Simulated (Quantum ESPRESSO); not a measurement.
# How the pseudopotential set moves the magnetism of TiAu

Aim: see how far moments and order energies of TiAu move with the pseudopotential set, and what each rung costs.

Method: PBE; plane waves with GBRV 1.5 PBE potentials, no spin-orbit coupling (settings of the first rung), in Quantum ESPRESSO 7.5.

### Step 1. Set-up

The structure is orthorhombic, space group Pmma (No. 51). The conventional cell has a = 4.615 Å, b = 2.955 Å, c = 4.948 Å, α = 90.00°, β = 90.00°, γ = 90.00°. Ti has 8 Au at 2.83 to 2.90 Å and 4 Ti at 2.91 to 2.96 Å nearest. Au has 8 Ti at 2.83 to 2.90 Å and 4 Au at 2.89 to 2.96 Å nearest. Farther neighbours are not listed.

The cell comes from Materials Project 2023-11-01, a database of computed structures, and need not be the stable phase.

### Step 2. Rung 1, start ferro ++

Input file pw.in:

```
&CONTROL
  calculation = 'scf'
  prefix = 'pwscf'
  outdir = './tmp'
  pseudo_dir = './pseudo'
  disk_io = 'nowf'
/
&SYSTEM
  ibrav = 0
  nat = 4
  ntyp = 2
  ecutwfc = 40
  ecutrho = 280
  nbnd = 33
  occupations = 'smearing'
  smearing = 'fd'
  degauss = 0.00367493
  nspin = 2
  starting_magnetization(1) = 0.0833
  starting_magnetization(2) = 0
/
&ELECTRONS
  conv_thr = 8d-09
  electron_maxstep = 150
  mixing_beta = 0.3
/
ATOMIC_SPECIES
Ti     47.8670 ti_pbe_v1.4.uspp.F.UPF
Au    196.9666 au_pbe_v1.uspp.F.UPF
CELL_PARAMETERS angstrom
   4.6150713700    0.0000000000    0.0000000000
   0.0000000000    2.9551944000    0.0000000000
   0.0000000000    0.0000000000    4.9475130000
ATOMIC_POSITIONS crystal
Ti      0.2500000000    0.0000000000    0.8201905100
Ti      0.7500000000    0.0000000000    0.1798094900
Au      0.2500000000    0.5000000000    0.3241104800
Au      0.7500000000    0.5000000000    0.6758895200
K_POINTS automatic
6 10 6 0 0 0
```

Run with:

```bash
> OMP_NUM_THREADS=1 mpirun -n 4 pw.x -nk 4 -in pw.in > pw.out
```

The program printed:

```text
Program PWSCF v.7.5 starts

     Message from routine setup:
     using ibrav=0 with symmetry is DISCOURAGED, use correct ibrav instead

     K-points division:     npool     =       4
     Subspace diagonalization in iterative solution of the eigenvalue problem:

     bravais-lattice index     =            0
     lattice parameter (alat)  =       8.7212  a.u.
     unit-cell volume          =     455.3528 (a.u.)^3
     number of atoms/cell      =            4
     number of atomic types    =            2
     number of electrons       =        46.00
     number of Kohn-Sham states=           33
     kinetic-energy cutoff     =      40.0000  Ry
     charge density cutoff     =     280.0000  Ry
     scf convergence threshold =      8.0E-09
     mixing beta               =       0.3000
     number of iterations used =            8  plain     mixing
     Exchange-correlation= SLA  PW   PBE  PBE
                           (   1   4   3   4   0   0   0)

     celldm(1)=   8.721221  celldm(2)=   0.000000  celldm(3)=   0.000000
     celldm(4)=   0.000000  celldm(5)=   0.000000  celldm(6)=   0.000000

     crystal axes: (cart. coord. in units of alat)
               a(1) = (   1.000000   0.000000   0.000000 )
               a(2) = (   0.000000   0.640336   0.000000 )
               a(3) = (   0.000000   0.000000   1.072034 )

     reciprocal axes: (cart. coord. in units 2 pi/alat)
               b(1) = (  1.000000  0.000000  0.000000 )
               b(2) = (  0.000000  1.561681  0.000000 )
               b(3) = (  0.000000  0.000000  0.932806 )

     PseudoPot. # 1 for Ti read from file:
     ti_pbe_v1.4.uspp.F.UPF
     Pseudo is Ultrasoft + core correction, Zval = 12.0

     PseudoPot. # 2 for Au read from file:
     au_pbe_v1.uspp.F.UPF
     Pseudo is Ultrasoft + core correction, Zval = 11.0

     atomic species   valence    mass     pseudopotential
     Ti               12.00    47.86700     Ti( 1.00)
     Au               11.00   196.96660     Au( 1.00)

     Starting magnetic structure
     atomic species   magnetization
     Ti              0.083
     Au              0.000

      8 Sym. Ops., with inversion, found ( 4 have fractional translation)

   Cartesian axes

     site n.     atom                  positions (alat units)
         1        Ti     tau(   1) = (   0.2500000   0.0000000   0.8792720  )
         2        Ti     tau(   2) = (   0.7500000   0.0000000   0.1927619  )
         3        Au     tau(   3) = (   0.2500000   0.3201678   0.3474574  )
         4        Au     tau(   4) = (   0.7500000   0.3201678   0.7245765  )

     number of k points=    96  Fermi-Dirac smearing, width (Ry)=  0.0037
                       cart. coord. in units 2pi/alat
        k(    1) = (   0.0000000   0.0000000   0.0000000), wk =   0.0027778
        k(    2) = (   0.0000000   0.0000000   0.1554677), wk =   0.0055556
        k(    3) = (   0.0000000   0.0000000   0.3109354), wk =   0.0055556
        k(    4) = (   0.0000000   0.0000000  -0.4664032), wk =   0.0027778
        k(    5) = (   0.0000000   0.1561681   0.0000000), wk =   0.0055556
        [... 91 further k-points ...]

     Dense  grid:    35975 G-vectors     FFT dimensions: (  48,  30,  50)

     Smooth grid:    15553 G-vectors     FFT dimensions: (  36,  24,  40)

     Check: negative core charge=   -0.000003
     Generating pointlists ...
     new r_m :   0.2531 (alat units)  2.2072 (a.u.) for type    1
     new r_m :   0.2531 (alat units)  2.2072 (a.u.) for type    2

     Initial potential from superposition of free atoms

     starting charge      43.9997, renormalised to      46.0000

     negative rho (up, down):  1.628E-03 1.376E-03
     Starting wfcs are   38 randomized atomic wfcs

     Self-consistent Calculation

     iteration #  1     ecut=    40.00 Ry     beta= 0.30
     Davidson diagonalization with overlap
     ethr =  1.00E-02,  avg # of iterations =  2.9

     negative rho (up, down):  1.012E-03 1.032E-03

     total energy              =    -462.24087332 Ry
     estimated scf accuracy    <      16.48582056 Ry

     total magnetization       =     0.76 Bohr mag/cell
     absolute magnetization    =     1.35 Bohr mag/cell

     iteration #  2     ecut=    40.00 Ry     beta= 0.30
     Davidson diagonalization with overlap
     ethr =  1.00E-02,  avg # of iterations =  3.5

     negative rho (up, down):  1.164E-03 1.182E-03

     total energy              =    -468.55322805 Ry
     estimated scf accuracy    <       9.21711577 Ry

     total magnetization       =     0.14 Bohr mag/cell
     absolute magnetization    =     0.15 Bohr mag/cell

     [... further iterations left out ...]

     iteration # 18     ecut=    40.00 Ry     beta= 0.30
     Davidson diagonalization with overlap
     ethr =  2.22E-10,  avg # of iterations =  2.3

     negative rho (up, down):  7.271E-04 1.508E-03

     total energy              =    -468.59554862 Ry
     estimated scf accuracy    <       0.00000009 Ry

     total magnetization       =     1.82 Bohr mag/cell
     absolute magnetization    =     1.86 Bohr mag/cell

     iteration # 19     ecut=    40.00 Ry     beta= 0.30
     Davidson diagonalization with overlap
     ethr =  1.91E-10,  avg # of iterations =  2.0

     negative rho (up, down):  7.272E-04 1.508E-03

     Magnetic moment per site  (integrated on atomic sphere of radius R)
     atom   1 (R=0.253)  charge= 10.3528  magn=  0.7251
     atom   2 (R=0.253)  charge= 10.3528  magn=  0.7251
     atom   3 (R=0.253)  charge=  9.3162  magn=  0.0287
     atom   4 (R=0.253)  charge=  9.3162  magn=  0.0287

     End of self-consistent calculation

     Number of k-points >= 100: set verbosity='high' to print the bands.

     the Fermi energy is    15.1517 ev

!    total energy              =    -468.59554872 Ry
     estimated scf accuracy    <          6.4E-10 Ry
     smearing contrib. (-TS)   =      -0.00213589 Ry
     internal energy E=F+TS    =    -468.59341282 Ry

     The total energy is F=E-TS. E is the sum of the following terms:
     one-electron contribution =     -56.79095593 Ry
     hartree contribution      =      64.27755024 Ry
     xc contribution           =    -160.56055827 Ry
     ewald contribution        =    -315.51944886 Ry

     total magnetization       =     1.82 Bohr mag/cell
     absolute magnetization    =     1.86 Bohr mag/cell

     convergence has been achieved in  19 iterations

=------------------------------------------------------------------------------=
   JOB DONE.
=------------------------------------------------------------------------------=
```

The job ended after 1.7 min (4 MPI ranks of Arm Neoverse V1, shared host; peak memory 0.75 GiB).

Spin moment in the atom's sphere by atom:

```tsv
atom	spin moment in the atom's sphere (μB)
Ti1	0.725
Ti2	0.725
Au3	0.029
Au4	0.029
```

Read from the output:

```yaml
magnetization: 1.821 μB
final_state: ferromagnetic
```

### Step 3. Rung 1, start antiferro +-

pw.in, as its differences from that of step 2:

```diff
@@ -10,6 +10,6 @@
   nat = 4
-  ntyp = 2
+  ntyp = 3
   ecutwfc = 40
   ecutrho = 280
-  nbnd = 33
+  nbnd = 32
   occupations = 'smearing'
@@ -19,3 +19,4 @@
   starting_magnetization(1) = 0.0833
-  starting_magnetization(2) = 0
+  starting_magnetization(2) = -0.0833
+  starting_magnetization(3) = 0
 /
@@ -27,3 +28,4 @@
 ATOMIC_SPECIES
-Ti     47.8670 ti_pbe_v1.4.uspp.F.UPF
+Ti1    47.8670 ti_pbe_v1.4.uspp.F.UPF
+Ti2    47.8670 ti_pbe_v1.4.uspp.F.UPF
 Au    196.9666 au_pbe_v1.uspp.F.UPF
@@ -34,4 +36,4 @@
 ATOMIC_POSITIONS crystal
-Ti      0.2500000000    0.0000000000    0.8201905100
-Ti      0.7500000000    0.0000000000    0.1798094900
+Ti1     0.2500000000    0.0000000000    0.8201905100
+Ti2     0.7500000000    0.0000000000    0.1798094900
 Au      0.2500000000    0.5000000000    0.3241104800
```

The program printed:

```text
     [... lines left out ...]
Program PWSCF v.7.5 starts
     [... lines left out ...]
     number of atoms/cell      =            4
     [... lines left out ...]
     number of electrons       =        46.00
     number of Kohn-Sham states=           32
     kinetic-energy cutoff     =      40.0000  Ry
     charge density cutoff     =     280.0000  Ry
     scf convergence threshold =      8.0E-09
     [... lines left out ...]
      4 Sym. Ops. (no inversion) found ( 2 have fractional translation)
     [... lines left out ...]
     number of k points=    96  Fermi-Dirac smearing, width (Ry)=  0.0037
     [... lines left out ...]
     iteration # 31     ecut=    40.00 Ry     beta= 0.30
     [... lines left out ...]
     Magnetic moment per site  (integrated on atomic sphere of radius R)
     atom   1 (R=0.253)  charge= 10.3511  magn= -0.0012
     atom   2 (R=0.253)  charge= 10.3511  magn=  0.0004
     atom   3 (R=0.253)  charge=  9.3129  magn= -0.0000
     atom   4 (R=0.253)  charge=  9.3129  magn= -0.0000
     [... lines left out ...]
     the Fermi energy is    15.1398 ev
!    total energy              =    -468.58843195 Ry
     estimated scf accuracy    <          2.7E-09 Ry
     smearing contrib. (-TS)   =      -0.00395735 Ry
     [... lines left out ...]
     total magnetization       =    -0.00 Bohr mag/cell
     absolute magnetization    =     0.00 Bohr mag/cell
     convergence has been achieved in  31 iterations
```

Run time: 2.7 min. Hardware: 4 MPI ranks; peak memory 0.76 GiB; 11 min of CPU time.

Spin moment in the atom's sphere by atom:

```tsv
atom	spin moment in the atom's sphere (μB)
Ti1	-0.0012
Ti2	0.0004
Au3	0.0000
Au4	0.0000
```

This step gave:

- magnetization: 0 μB
- final state: non-magnetic

### Step 4. Rung 2, start ferro ++

Input file pw.in:

```
&CONTROL
  calculation = 'scf'
  prefix = 'pwscf'
  outdir = './tmp'
  pseudo_dir = './pseudo'
  disk_io = 'nowf'
/
&SYSTEM
  ibrav = 0
  nat = 4
  ntyp = 2
  ecutwfc = 60
  ecutrho = 400
  nbnd = 42
  occupations = 'smearing'
  smearing = 'fd'
  degauss = 0.00367493
  nspin = 2
  starting_magnetization(1) = 0.0833
  starting_magnetization(2) = 0
/
&ELECTRONS
  conv_thr = 8d-09
  electron_maxstep = 150
  mixing_beta = 0.3
/
ATOMIC_SPECIES
Ti     47.8670 ti_pbe_v1.4.uspp.F.UPF
Au    196.9666 Au_ONCV_PBE-1.0.oncvpsp.upf
CELL_PARAMETERS angstrom
   4.6150713700    0.0000000000    0.0000000000
   0.0000000000    2.9551944000    0.0000000000
   0.0000000000    0.0000000000    4.9475130000
ATOMIC_POSITIONS crystal
Ti      0.2500000000    0.0000000000    0.8201905100
Ti      0.7500000000    0.0000000000    0.1798094900
Au      0.2500000000    0.5000000000    0.3241104800
Au      0.7500000000    0.5000000000    0.6758895200
K_POINTS automatic
6 10 6 0 0 0
```

The program printed:

```text
     [... lines left out ...]
Program PWSCF v.7.5 starts
     [... lines left out ...]
     number of atoms/cell      =            4
     [... lines left out ...]
     number of electrons       =        62.00
     number of Kohn-Sham states=           42
     kinetic-energy cutoff     =      60.0000  Ry
     charge density cutoff     =     400.0000  Ry
     scf convergence threshold =      8.0E-09
     [... lines left out ...]
      8 Sym. Ops., with inversion, found ( 4 have fractional translation)
     [... lines left out ...]
     number of k points=    96  Fermi-Dirac smearing, width (Ry)=  0.0037
     [... lines left out ...]
     iteration # 17     ecut=    60.00 Ry     beta= 0.30
     [... lines left out ...]
     Magnetic moment per site  (integrated on atomic sphere of radius R)
     atom   1 (R=0.253)  charge= 10.3545  magn=  0.7227
     atom   2 (R=0.253)  charge= 10.3545  magn=  0.7227
     atom   3 (R=0.253)  charge= 17.2800  magn=  0.0298
     atom   4 (R=0.253)  charge= 17.2800  magn=  0.0298
     [... lines left out ...]
     the Fermi energy is    17.6902 ev
!    total energy              =    -787.96801429 Ry
     estimated scf accuracy    <          4.4E-09 Ry
     smearing contrib. (-TS)   =      -0.00212373 Ry
     [... lines left out ...]
     total magnetization       =     1.81 Bohr mag/cell
     absolute magnetization    =     1.85 Bohr mag/cell
     convergence has been achieved in  17 iterations
```

Run time: 3.8 min. Hardware: 4 MPI ranks; peak memory 0.94 GiB; 15 min of CPU time.

This step gave:

* magnetization: 1.815 μB
* final state: ferromagnetic
* largest moment: 0.7227 μB

### Step 5. Rung 2, start antiferro +-

pw.in, as its differences from that of step 4:

```diff
@@ -10,6 +10,6 @@
   nat = 4
-  ntyp = 2
+  ntyp = 3
   ecutwfc = 60
   ecutrho = 400
-  nbnd = 42
+  nbnd = 41
   occupations = 'smearing'
@@ -19,3 +19,4 @@
   starting_magnetization(1) = 0.0833
-  starting_magnetization(2) = 0
+  starting_magnetization(2) = -0.0833
+  starting_magnetization(3) = 0
 /
@@ -27,3 +28,4 @@
 ATOMIC_SPECIES
-Ti     47.8670 ti_pbe_v1.4.uspp.F.UPF
+Ti1    47.8670 ti_pbe_v1.4.uspp.F.UPF
+Ti2    47.8670 ti_pbe_v1.4.uspp.F.UPF
 Au    196.9666 Au_ONCV_PBE-1.0.oncvpsp.upf
@@ -34,4 +36,4 @@
 ATOMIC_POSITIONS crystal
-Ti      0.2500000000    0.0000000000    0.8201905100
-Ti      0.7500000000    0.0000000000    0.1798094900
+Ti1     0.2500000000    0.0000000000    0.8201905100
+Ti2     0.7500000000    0.0000000000    0.1798094900
 Au      0.2500000000    0.5000000000    0.3241104800
```

The program printed:

```text
     [... lines left out ...]
Program PWSCF v.7.5 starts
     [... lines left out ...]
     number of atoms/cell      =            4
     [... lines left out ...]
     number of electrons       =        62.00
     number of Kohn-Sham states=           41
     kinetic-energy cutoff     =      60.0000  Ry
     charge density cutoff     =     400.0000  Ry
     scf convergence threshold =      8.0E-09
     [... lines left out ...]
      4 Sym. Ops. (no inversion) found ( 2 have fractional translation)
     [... lines left out ...]
     number of k points=    96  Fermi-Dirac smearing, width (Ry)=  0.0037
     [... lines left out ...]
     iteration # 32     ecut=    60.00 Ry     beta= 0.30
     [... lines left out ...]
     Magnetic moment per site  (integrated on atomic sphere of radius R)
     atom   1 (R=0.253)  charge= 10.3528  magn= -0.0012
     atom   2 (R=0.253)  charge= 10.3528  magn=  0.0016
     atom   3 (R=0.253)  charge= 17.2767  magn=  0.0000
     atom   4 (R=0.253)  charge= 17.2767  magn= -0.0000
     [... lines left out ...]
     the Fermi energy is    17.6786 ev
!    total energy              =    -787.96091431 Ry
     estimated scf accuracy    <          7.0E-09 Ry
     smearing contrib. (-TS)   =      -0.00395020 Ry
     [... lines left out ...]
     total magnetization       =     0.00 Bohr mag/cell
     absolute magnetization    =     0.00 Bohr mag/cell
     convergence has been achieved in  32 iterations
```

Elapsed: 6.8 min, on 4 MPI ranks; peak memory 0.99 GiB.

This step gave:

| Quantity | Value |
| --- | --- |
| magnetization | 0 μB |
| final state | non-magnetic |
| largest moment | 0 μB |

### Step 6. Rung 3, start ferro ++

Input file pw.in:

```
&CONTROL
  calculation = 'scf'
  prefix = 'pwscf'
  outdir = './tmp'
  pseudo_dir = './pseudo'
  disk_io = 'nowf'
/
&SYSTEM
  ibrav = 0
  nat = 4
  ntyp = 2
  ecutwfc = 70
  nbnd = 42
  occupations = 'smearing'
  smearing = 'fd'
  degauss = 0.00367493
  nspin = 2
  starting_magnetization(1) = 0.0833
  starting_magnetization(2) = 0
/
&ELECTRONS
  conv_thr = 8d-09
  electron_maxstep = 150
  mixing_beta = 0.3
/
ATOMIC_SPECIES
Ti     47.8670 Ti_ONCV_PBE-1.2.upf
Au    196.9666 Au_ONCV_PBE-1.2.upf
CELL_PARAMETERS angstrom
   4.6150713700    0.0000000000    0.0000000000
   0.0000000000    2.9551944000    0.0000000000
   0.0000000000    0.0000000000    4.9475130000
ATOMIC_POSITIONS crystal
Ti      0.2500000000    0.0000000000    0.8201905100
Ti      0.7500000000    0.0000000000    0.1798094900
Au      0.2500000000    0.5000000000    0.3241104800
Au      0.7500000000    0.5000000000    0.6758895200
K_POINTS automatic
6 10 6 0 0 0
```

The program printed:

```text
     [... lines left out ...]
Program PWSCF v.7.5 starts
     [... lines left out ...]
     number of atoms/cell      =            4
     [... lines left out ...]
     number of electrons       =        62.00
     number of Kohn-Sham states=           42
     kinetic-energy cutoff     =      70.0000  Ry
     charge density cutoff     =     280.0000  Ry
     scf convergence threshold =      8.0E-09
     [... lines left out ...]
      8 Sym. Ops., with inversion, found ( 4 have fractional translation)
     [... lines left out ...]
     number of k points=    96  Fermi-Dirac smearing, width (Ry)=  0.0037
     [... lines left out ...]
     iteration # 14     ecut=    70.00 Ry     beta= 0.30
     [... lines left out ...]
     Magnetic moment per site  (integrated on atomic sphere of radius R)
     atom   1 (R=0.253)  charge= 10.3550  magn=  0.7731
     atom   2 (R=0.253)  charge= 10.3550  magn=  0.7731
     atom   3 (R=0.253)  charge= 17.2790  magn=  0.0320
     atom   4 (R=0.253)  charge= 17.2790  magn=  0.0320
     [... lines left out ...]
     the Fermi energy is    17.7561 ev
!    total energy              =    -780.36313688 Ry
     estimated scf accuracy    <          1.4E-09 Ry
     smearing contrib. (-TS)   =      -0.00213089 Ry
     [... lines left out ...]
     total magnetization       =     1.93 Bohr mag/cell
     absolute magnetization    =     1.98 Bohr mag/cell
     convergence has been achieved in  14 iterations
```

Wall time 3.8 min (4 MPI ranks); peak memory 0.89 GiB.

This step gave:

```
magnetization  : 1.935 μB
final state    : ferromagnetic
largest moment : 0.7731 μB
```

[end of part 1 of 2]

[Logs and program files are shortened in this print: banners, set-up blocks, solver, clock and traceback lines can be left out without a mark of their own.]

[Logs are printed without paths, hosts, clocks, repeated set-up lines and the standing remarks that a program may print on its own settings, such as how far it seeks lower states.]

[Hosts, paths, dates, database ids (printed as entryN), source tags and the programs' standing remarks are cut or masked in the printed files.]

[Where a cell is said to come from a database of computed structures, the database is the Materials Project.]
